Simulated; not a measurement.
## The self-interstitial Zn_i (4-fold void) in ZnSe (F-43m) at charge 0

Aim: the structure, spin and electronic states of Zn_i (4-fold void) in ZnSe (F-43m) with charge 0. The model is a cell of 54 host atoms with 1 Zn put in.

Main program and level: unnamed code; plane-wave PAW DFT, r2SCAN and PBEsol; relaxation and single points of a defect supercell.

Report form: the programs' logs are mostly left out.

## (1) Starting point

The cell holds 55 atoms: 28 Zn and 27 Se. Its edges and angles: a = 12.017 Å, b = 12.017 Å, c = 12.017 Å, α = 60.0°, β = 60.0°, γ = 60.0°. It derives from ZnSe (space group F-43m). Nearest the centre at fractional (0.167, 0.833, 0.833): Zn55 at 0.00 Å, Se36 at 2.45 Å, Se18 at 2.45 Å, Se6 at 2.45 Å, Se14 at 2.45 Å, Zn35 at 2.83 Å, Zn31 at 2.83 Å, Zn23 at 2.83 Å.

Known beforehand: the electronic dielectric constant, 7.48, and the static one, 10.54, computed on the host (DFPT, PBEsol, on the r2SCAN cell), and a cell off the functional's own equilibrium shifts the ionic part.

The cell's shortest repeat is 12.0 Å.

The total moment is held at 2 μB.

## (2) Relaxing the atoms, r2SCAN

Random displacements of about 0.05 Å break the site symmetry at the start, so that the relaxation can reach a distorted minimum if there is one. Forces are taken at one point at (¼, ¼, ¼). The moment is locked at 2 μB to get this spin state; other moments, where tried, are runs of their own.

Input file q0_M2.relax/input.yaml:

```yaml
crystal:
  lattice:
    - [0.0, 8.4973275, 8.4973275]
    - [8.4973275, 0.0, 8.4973275]
    - [8.4973275, 8.4973275, 0.0]
  atoms:
    - { symbol: Zn, position: [0.0, 0.0, 0.0] }
    - { symbol: Se, position: [0.08333333, 0.08333333, 0.08333333] }
    - { symbol: Zn, position: [0.0, 0.0, 0.33333333] }
    - { symbol: Se, position: [0.08333333, 0.08333333, 0.41666667] }
    - { symbol: Zn, position: [0.0, 0.0, 0.66666667] }
    - { symbol: Se, position: [0.08333333, 0.08333333, 0.75] }
    - { symbol: Zn, position: [0.0, 0.33333333, 0.0] }
    - { symbol: Se, position: [0.08333333, 0.41666667, 0.08333333] }
    - { symbol: Zn, position: [0.0, 0.33333333, 0.33333333] }
    - { symbol: Se, position: [0.08333333, 0.41666667, 0.41666667] }
    - { symbol: Zn, position: [0.0, 0.33333333, 0.66666667] }
    - { symbol: Se, position: [0.08333333, 0.41666667, 0.75] }
    - { symbol: Zn, position: [0.0, 0.66666667, 0.0] }
    - { symbol: Se, position: [0.08333333, 0.75, 0.08333333] }
    - { symbol: Zn, position: [0.0, 0.66666667, 0.33333333] }
    - { symbol: Se, position: [0.08333333, 0.75, 0.41666667] }
    - { symbol: Zn, position: [0.0, 0.66666667, 0.66666667] }
    - { symbol: Se, position: [0.08333333, 0.75, 0.75] }
    - { symbol: Zn, position: [0.33333333, 0.0, 0.0] }
    - { symbol: Se, position: [0.41666667, 0.08333333, 0.08333333] }
    - { symbol: Zn, position: [0.33333333, 0.0, 0.33333333] }
    - { symbol: Se, position: [0.41666667, 0.08333333, 0.41666667] }
    - { symbol: Zn, position: [0.33333333, 0.0, 0.66666667] }
    - { symbol: Se, position: [0.41666667, 0.08333333, 0.75] }
    - { symbol: Zn, position: [0.33333333, 0.33333333, 0.0] }
    - { symbol: Se, position: [0.41666667, 0.41666667, 0.08333333] }
    - { symbol: Zn, position: [0.33333333, 0.33333333, 0.33333333] }
    - { symbol: Se, position: [0.41666667, 0.41666667, 0.41666667] }
    - { symbol: Zn, position: [0.33333333, 0.33333333, 0.66666667] }
    - { symbol: Se, position: [0.41666667, 0.41666667, 0.75] }
    - { symbol: Zn, position: [0.33333333, 0.66666667, 0.0] }
    - { symbol: Se, position: [0.41666667, 0.75, 0.08333333] }
    - { symbol: Zn, position: [0.33333333, 0.66666667, 0.33333333] }
    - { symbol: Se, position: [0.41666667, 0.75, 0.41666667] }
    - { symbol: Zn, position: [0.33333333, 0.66666667, 0.66666667] }
    - { symbol: Se, position: [0.41666667, 0.75, 0.75] }
    - { symbol: Zn, position: [0.66666667, 0.0, 0.0] }
    - { symbol: Se, position: [0.75, 0.08333333, 0.08333333] }
    - { symbol: Zn, position: [0.66666667, 0.0, 0.33333333] }
    - { symbol: Se, position: [0.75, 0.08333333, 0.41666667] }
    - { symbol: Zn, position: [0.66666667, 0.0, 0.66666667] }
    - { symbol: Se, position: [0.75, 0.08333333, 0.75] }
    - { symbol: Zn, position: [0.66666667, 0.33333333, 0.0] }
    - { symbol: Se, position: [0.75, 0.41666667, 0.08333333] }
    - { symbol: Zn, position: [0.66666667, 0.33333333, 0.33333333] }
    - { symbol: Se, position: [0.75, 0.41666667, 0.41666667] }
    - { symbol: Zn, position: [0.66666667, 0.33333333, 0.66666667] }
    - { symbol: Se, position: [0.75, 0.41666667, 0.75] }
    - { symbol: Zn, position: [0.66666667, 0.66666667, 0.0] }
    - { symbol: Se, position: [0.75, 0.75, 0.08333333] }
    - { symbol: Zn, position: [0.66666667, 0.66666667, 0.33333333] }
    - { symbol: Se, position: [0.75, 0.75, 0.41666667] }
    - { symbol: Zn, position: [0.66666667, 0.66666667, 0.66666667] }
    - { symbol: Se, position: [0.75, 0.75, 0.75] }
    - { symbol: Zn, position: [0.166667, 0.833333, 0.833333] }
  host:
    repeats: [3, 3, 3]
    atoms:
      - { symbol: Zn, position: [0.0, 0.0, 0.0] }
      - { symbol: Se, position: [0.25, 0.25, 0.25] }
basis:
  ecutwfc: 500
  xc_grid: 2
hamiltonian:
  xc: r2scan
  pseudopotentials: { kind: paw, paw: { folder: soft_1 } }
kpoints:
  mp_grid: { grid: [1, 1, 1], shift: [0.25, 0.25, 0.25] }
magnetization:
  spin_polarized: true
  initial_magnetization: 2
  spin_locking: { lock_magnetization: hard }
scf:
  occupations: { method: fixed }
  max_iter: 60
output:
  forces: true
  charged_corrections:
    epsilon: 7.48
    static_epsilon: 10.54
    defect_position: [0.166667, 0.833333, 0.833333]
relax:
  f_tol: 0.02
  max_steps: 80
  random_displacement: { amplitude: 0.05, seed: 2956 }
checkpoint:
  write: "../q0_M2.relax.run"
  compress: false
  write_wavefunctions: true
  write_every: 100000
```

Launch:

```
dft run input.yaml --threads 5 --pin off --max-ram 37683MiB --backend cuda --events-out ev --progress --plain --runs-dir out
```

It took 17 s on 1 × NVIDIA H100 80GB HBM3 with 5 threads of AMD EPYC 7R13 (Zen 3), shared host; peak memory 3.3 GiB.

Relaxation path:

```
step  energy less that of the first step (eV)  largest force component (eV/Å)
   1                                   0.0000                          1.1701
   2                                  -0.8907                          0.3715
   3                                  -1.0050                          0.0459
   4                                  -1.0059                          0.0473
   5                                  -1.0062                          0.0341
   6                                  -1.0070                          0.0019
   7                                  -1.0070                          0.0020
```

The atoms that moved most (Å, from the sites as typed, ahead of the random displacement, the mean shift of all atoms taken out):

```
atom      dx      dy      dz  length
Zn11   0.076  -0.075   0.076   0.131
Zn15   0.075   0.075  -0.074   0.130
Zn53  -0.074   0.075   0.075   0.130
Zn17  -0.063  -0.063  -0.063   0.109
 Zn5   0.002  -0.109   0.002   0.109
Zn35  -0.109   0.003   0.002   0.109
Zn13   0.002   0.002  -0.109   0.109
Zn31   0.000   0.089   0.000   0.089
```

The largest force component ends at 0.0020 eV/Å, within the tolerance of 0.02 eV/Å. The energy fell by 1.01 eV, counted from the randomly displaced start.

Neighbours of Zn55 at the end:

```
atom  distance (Å)
 Se6         2.512
Se14         2.512
Se36         2.512
Se18         2.525
 Zn1         2.907
Zn23         2.907
Zn31         2.909
 Zn5         2.954
Zn13         2.955
Zn35         2.955
```

## (3) Single point

Defect states can disperse in a cell of this size, so the energy is taken again at a 2×2×2 shifted mesh, on the relaxed structure. This run also reports how far each state near the gap is spread, and the spin density at the nuclei.

The sampling is now a 2×2×2 shifted mesh.

Input file q0_M2.point/input.yaml:

```yaml
crystal:
  checkpoint: "../q0_M2.relax.run"
  host: checkpoint
basis:
  ecutwfc: 500
  xc_grid: 2
hamiltonian:
  xc: r2scan
  pseudopotentials: { kind: paw, paw: { folder: soft_1 } }
kpoints:
  mp_grid: { grid: [2, 2, 2], shift: [0.5, 0.5, 0.5] }
magnetization:
  spin_polarized: true
  initial_magnetization: 2
  spin_locking: { lock_magnetization: hard }
scf:
  occupations: { method: fermi_dirac, width: 0.01 }
  max_iter: 60
output:
  forces: true
  eigenvalues: true
  charged_corrections:
    epsilon: 7.48
    static_epsilon: 10.54
    defect_position: [0.166667, 0.833333, 0.833333]
  eigenstates: { localisation: true }
  populations: true
  efg: {}
  band_densities: [{ bands: [v1, v1] }, { bands: [c1, c1] }]
  write_density: true
  write_potential: true
  volumetric_format: npy
  elf: true
checkpoint:
  read: "../q0_M2.relax.run"
  write: "../q0_M2.point.run"
  compress: false
  write_wavefunctions: false
  write_every: 100000
```

Wall time 37 s (1 × NVIDIA H100 80GB HBM3 with 5 threads); peak memory 3.8 GiB.

Under r2SCAN at a 2×2×2 shifted mesh the largest force component on this structure is 0.20 eV/Å, so it isn't at rest in these settings.

From eigenstates.tsv, first k-point; energies on the run's zero. The participation number counts the atoms that a state is spread over, of 55; bands count from 0.

```
spin  band  energy (eV)  occupation  participation  largest share on  share
down   377        5.726        1.00           44.9              Se46   0.04
down   378        5.730        1.00           36.9               Se4   0.04
down   379        5.927        1.00           42.7              Se38   0.03
down   380        5.927        1.00           42.7              Se26   0.03
down   381        6.345        1.00           40.8              Se40   0.04
down   382        6.345        1.00           40.8              Se28   0.04
down   383        8.591        0.00           14.4              Zn55   0.18
down   384        8.963        0.00           42.8              Zn55   0.08
down   385        9.577        0.00           48.0              Zn17   0.04
down   386        9.717        0.00           46.5              Zn17   0.04
down   387        9.919        0.00           39.0               Zn1   0.05
  up   380        5.911        1.00           42.7              Se26   0.03
  up   381        6.331        1.00           40.6              Se40   0.04
  up   382        6.331        1.00           40.6              Se28   0.04
  up   383        8.201        1.00           10.1              Zn55   0.24
  up   384        8.859        1.00           49.3               Zn5   0.03
  up   385        9.498        1.00           47.9              Zn17   0.05
  up   386        9.630        0.30           48.7              Zn17   0.04
  up   387        9.823        0.00           33.0               Zn1   0.06
  up   388        9.823        0.00           33.1              Zn31   0.07
  up   389        9.889        0.00           42.6              Zn45   0.05
  up   390        9.958        0.00           41.7              Zn27   0.05
```

Valence electrons by atom (Löwdin), nearest atoms first, with the excess over far atoms of the same element, which can also hold differences between inequivalent host sites (the log counts sites from 0):

```
atom  distance from the centre (Å)  electrons  excess
Zn55                          0.02     11.088   0.362
Se18                          2.51     17.106   0.000
Se36                          2.52     17.100  -0.005
 Se6                          2.52     17.100  -0.005
Se14                          2.52     17.100  -0.005
Zn23                          2.92     10.750   0.024
Zn31                          2.92     10.749   0.024
 Zn1                          2.92     10.750   0.024
```

The largest moments in the atoms' spheres: Zn55 0.19, Se18 0.04, Se6 0.04, Se14 0.04, Se36 0.04, Zn17 0.04 μB.

Contact couplings A = (2/3) μ0 ge μB gN μN ρs / (2S h), for each element's most abundant magnetic isotope:

```
atom  isotope  distance from the centre (Å)  contact spin density (e/Å³)  A (MHz)
Zn55     67Zn                          0.02                         27.2    564.8
Se18     77Se                          2.51                         5.65    358.4
 Se6     77Se                          2.52                         4.90    310.6
Se14     77Se                          2.52                         4.89    310.4
Se36     77Se                          2.52                         4.89    310.4
Se16     77Se                          6.17                         2.34    148.6
Se54     77Se                          6.17                         2.34    148.6
Se12     77Se                          6.17                         2.34    148.5
Se22     77Se                          4.71                         2.19    139.2
Se26     77Se                          4.71                         2.19    139.2
```

Spin density in the ac plane at fractional y = 0.833, through the centre, with atoms of Zn within 0.45 Å of it.

Values in units of 1e-2 e/Å³, 13 rows by 16 columns, each cell a mean:
```
0.5 1.3 1.4 0.6 0.1 0.0 0.0 0.0 0.0 0.1 0.0 0.0 0.0 0.0 0.1 0.1
0.9 3.5 0.8 2.8 1.0 0.0 0.0 0.0 0.1 0.1 0.0 0.0 0.0 0.0 0.1 0.1
0.3 1.6 1.2 1.5 2.1 0.0 0.3 0.1 0.1 0.1 0.0 0.1 0.1 0.1 0.0 0.1
0.7 0.7 0.9 2.6 1.4 0.1 1.1 0.1 0.1 0.1 0.1 0.1 0.2 0.1 0.1 0.1
0.1 0.3 0.1 0.2 0.3 0.0 0.4 0.1 0.1 0.3 0.1 0.0 0.0 0.0 0.2 0.3
0.2 0.1 0.0 0.1 0.1 0.1 0.1 0.0 0.1 0.2 0.1 0.0 0.0 0.0 0.1 0.2
0.1 0.1 0.0 0.0 0.0 0.0 0.0 0.0 0.1 0.1 0.1 0.0 0.0 0.0 0.0 0.0
0.1 0.2 0.1 0.0 0.0 0.1 0.1 0.1 0.0 0.1 0.1 0.1 0.1 0.0 0.0 0.0
0.1 0.1 0.0 0.0 0.0 0.0 0.0 0.0 0.0 0.0 0.0 0.0 0.1 0.1 0.1 0.1
0.2 0.1 0.1 0.1 0.1 0.0 0.0 0.0 0.0 0.1 0.1 0.0 0.1 0.1 0.2 0.3
0.1 0.1 0.1 0.1 0.0 0.0 0.0 0.0 0.1 0.1 0.0 0.0 0.0 0.1 0.1 0.1
0.4 0.4 0.1 0.0 0.0 0.0 0.1 0.1 0.0 0.0 0.0 0.1 0.1 0.0 0.0 0.1
0.5 0.6 0.1 0.0 0.0 0.0 0.1 0.1 0.0 0.0 0.0 0.1 0.1 0.0 0.0 0.1
```
Columns run along a (12.0 Å), rows up along c (12.0 Å). Atoms in or near the plane, at fractional coordinates: Zn at (0.17, 0.83).

ELF in the ac plane at fractional y = 0.833, through the centre, with atoms of Zn within 0.45 Å of it. It is the smooth field of the valence electrons, not physical close to the nuclei.

Ten even steps from '0' (0.00) to '9' (0.82), each cell a mean:
```
3456543100135788752101257887631001
1222222110001234321000012344310000
1221001221110000000001110000000011
4321000122333210000024553100000134
7753100012577752000146888631000367
9986321122589997310047999975100268
9999742222579999730026899998510158
8999863111368999862013689998631025
4688863100125788752101247887631001
0134432000001234421000012333310000
1000000001110000000001110000000011
5420000013454210000024553100000135
8874100014788752000146888631000257
9998620015899987310037999974100268
9999862003799999730026899997410147
8999974101479999852003689998631025
4678864200135788752101247887631001
0134432100001234421000012344310000
1000000001110000000011110000000011
5420000013454210000024553100000145
9874100015788752000147888631000368
9998620015899986300047999974100268
9999852003799999730026899997410147
7888863101479999852013689998630014
```
Columns run along a (12.0 Å), rows up along c (12.0 Å). Atoms in or near the plane, at fractional coordinates: Zn at (0.17, 0.83).

Electrostatic potential energy in the ac plane at fractional y = 0.833, through the centre, with atoms of Zn within 0.45 Å of it. With pseudopotentials it is smooth inside the atoms' cores, unlike the true potential.

Ten even steps from '0' (-9 eV) to '9' (12 eV), each cell a mean:
```
9876788999999877899999998778999999
9875357899999999999999999999999999
9850000478999999999999999999999999
8861000038899999999999999999999999
7775000006777889999998767899999988
3246631016753358999998522479999987
4003687777762015899998620037999997
7423688888886324789999874236899999
9877789999998877899999998778999999
9999999999999999999999999999999999
9999999999999999999999999999999999
9999999999999999999999999999999999
7789999999877899999998777899999998
3136899999742258999998522479999987
4002689999851015899998620047999997
7522589999985224799999873236899999
9877789999998777899999998778999999
9999999999999999999999999999999999
9999999999999999999999999999999999
9999999999999999999999999999999999
6789999999877789999998767899999987
3236899999742258999998522479999986
4103789999851015899998620047999998
7534689999986324799999863247899999
```
Columns run along a (12.0 Å; values clipped at the 3rd and 97th percentile), rows up along c (12.0 Å). Atoms in or near the plane, at fractional coordinates: Zn at (0.17, 0.83).

## (4) Single point on the relaxed structure, PBEsol

PBEsol on the same structure is run to see how far the result rests on the functional, though not on the errors that semilocal functionals share.

Input file q0_M2.pbesol/input.yaml:

```yaml
crystal:
  checkpoint: "../q0_M2.relax.run"
  host: checkpoint
basis:
  ecutwfc: 420
  xc_grid: 2
hamiltonian:
  xc: pbesol
  pseudopotentials: { kind: paw, paw: { folder: soft_1 }, xc_functional: pbe }
kpoints:
  mp_grid: { grid: [2, 2, 2], shift: [0.5, 0.5, 0.5] }
magnetization:
  spin_polarized: true
  initial_magnetization: 2
  spin_locking: { lock_magnetization: hard }
scf:
  occupations: { method: fermi_dirac, width: 0.01 }
  max_iter: 60
output:
  forces: true
  eigenvalues: true
  charged_corrections:
    epsilon: 7.48
    static_epsilon: 10.54
    defect_position: [0.166667, 0.833333, 0.833333]
checkpoint:
  write: "../q0_M2.pbesol.run"
  compress: false
  write_wavefunctions: false
  write_every: 100000
```

The job ended after 6.2 s (1 × NVIDIA H100 80GB HBM3 with 5 threads; peak memory 1.6 GiB; 17 s of CPU time).

Under PBEsol at a 2×2×2 shifted mesh the largest force component on this structure is 0.16 eV/Å, so it isn't at rest in these settings.

The largest moments in the atoms' spheres: Zn55 0.17, Se18 0.05, Se6 0.04, Se14 0.04, Se36 0.04, Zn17 0.04 μB.

From the caveats of place-levels on the r2SCAN run of this state at a 2×2×2 shifted mesh, each cut to its opening words:

- charge 0 (2 μB): its moments are held at its close (magnetization.spin_locking), by a field of 0.516 eV a Bohr magneton, and its energy and levels are of the state that this [...]
- charge 0 (2 μB): flagged: stability check not made

## (5) Summary of results

* charge: 0
* total moment: 2.00 μB, locked in the input
* energy over the lowest state of this charge, uncorrected: 0.73 eV
* energy gained in the first finished relaxation of this state as set up: 1.01 eV, from the start as set up
* largest displacement from the places given at the start (r2SCAN): 0.13 Å
* neighbours of Zn55 (r2SCAN): Se 2.51, Se 2.51, Se 2.51, Se 2.52, Zn 2.91, Zn 2.91, Zn 2.91, Zn 2.95, Zn 2.95, Zn 2.96 Å
* states at the filling edge: filled in part

What this shows: At charge 0 the cell relaxes by 1.01 eV from its start (a figure that depends in part on that start) in its first finished relaxation; after the last one (r2SCAN) atoms stand up to 0.13 Å from the places given at the start. place-levels (r2SCAN) holds charge 0 at 0 μB (lowest) and 2 μB (0.73 eV over the lowest), and puts (+1/0) at 2.01 eV (with band filling) (no change of the lowest state) and (0/−1) at 1.86 eV (with band filling) (no change of the lowest state) above the valence top, with a gap of 1.86 eV. Another run of this charge, with another spin or start, lies 0.73 eV lower under r2SCAN at a 2×2×2 shifted mesh, so this is not the ground state. The energy fell by 1.007 eV from the randomly displaced start; against the sites as typed, Zn11 ends farthest off, by 0.13 Å, once the mean shift is taken out. Under r2SCAN at a 2×2×2 shifted mesh the largest force component on this structure is 0.20 eV/Å, so it isn't at rest in these settings. Under r2SCAN at a 2×2×2 shifted mesh, some levels at the filling edge are filled in part, under a smearing of 0.01 eV. Under r2SCAN the spin or a carrier reads as spread out; as far as it is, those hyperfine couplings shrink as the cell grows and aren't those of a centre alone. Keep in mind: r2SCAN makes the gap too small and tends to spread out bound carriers; force components of up to 0.20 eV/Å remain in a run at the final settings.

[Logs are printed without paths, hosts, clocks, repeated set-up lines and the standing remarks that a program may print on its own settings, such as how far it seeks lower states.]

[Hosts, paths, dates, database ids (printed as entryN), source tags and the programs' standing remarks are cut or masked in the printed files.]

[A defect's name tells the site on which it was built; relaxed atoms can leave that site.]

[For some hosts the program warned that the k-mesh of the response run may be too coarse for force constants and the static dielectric constant; such warnings are not shown here.]
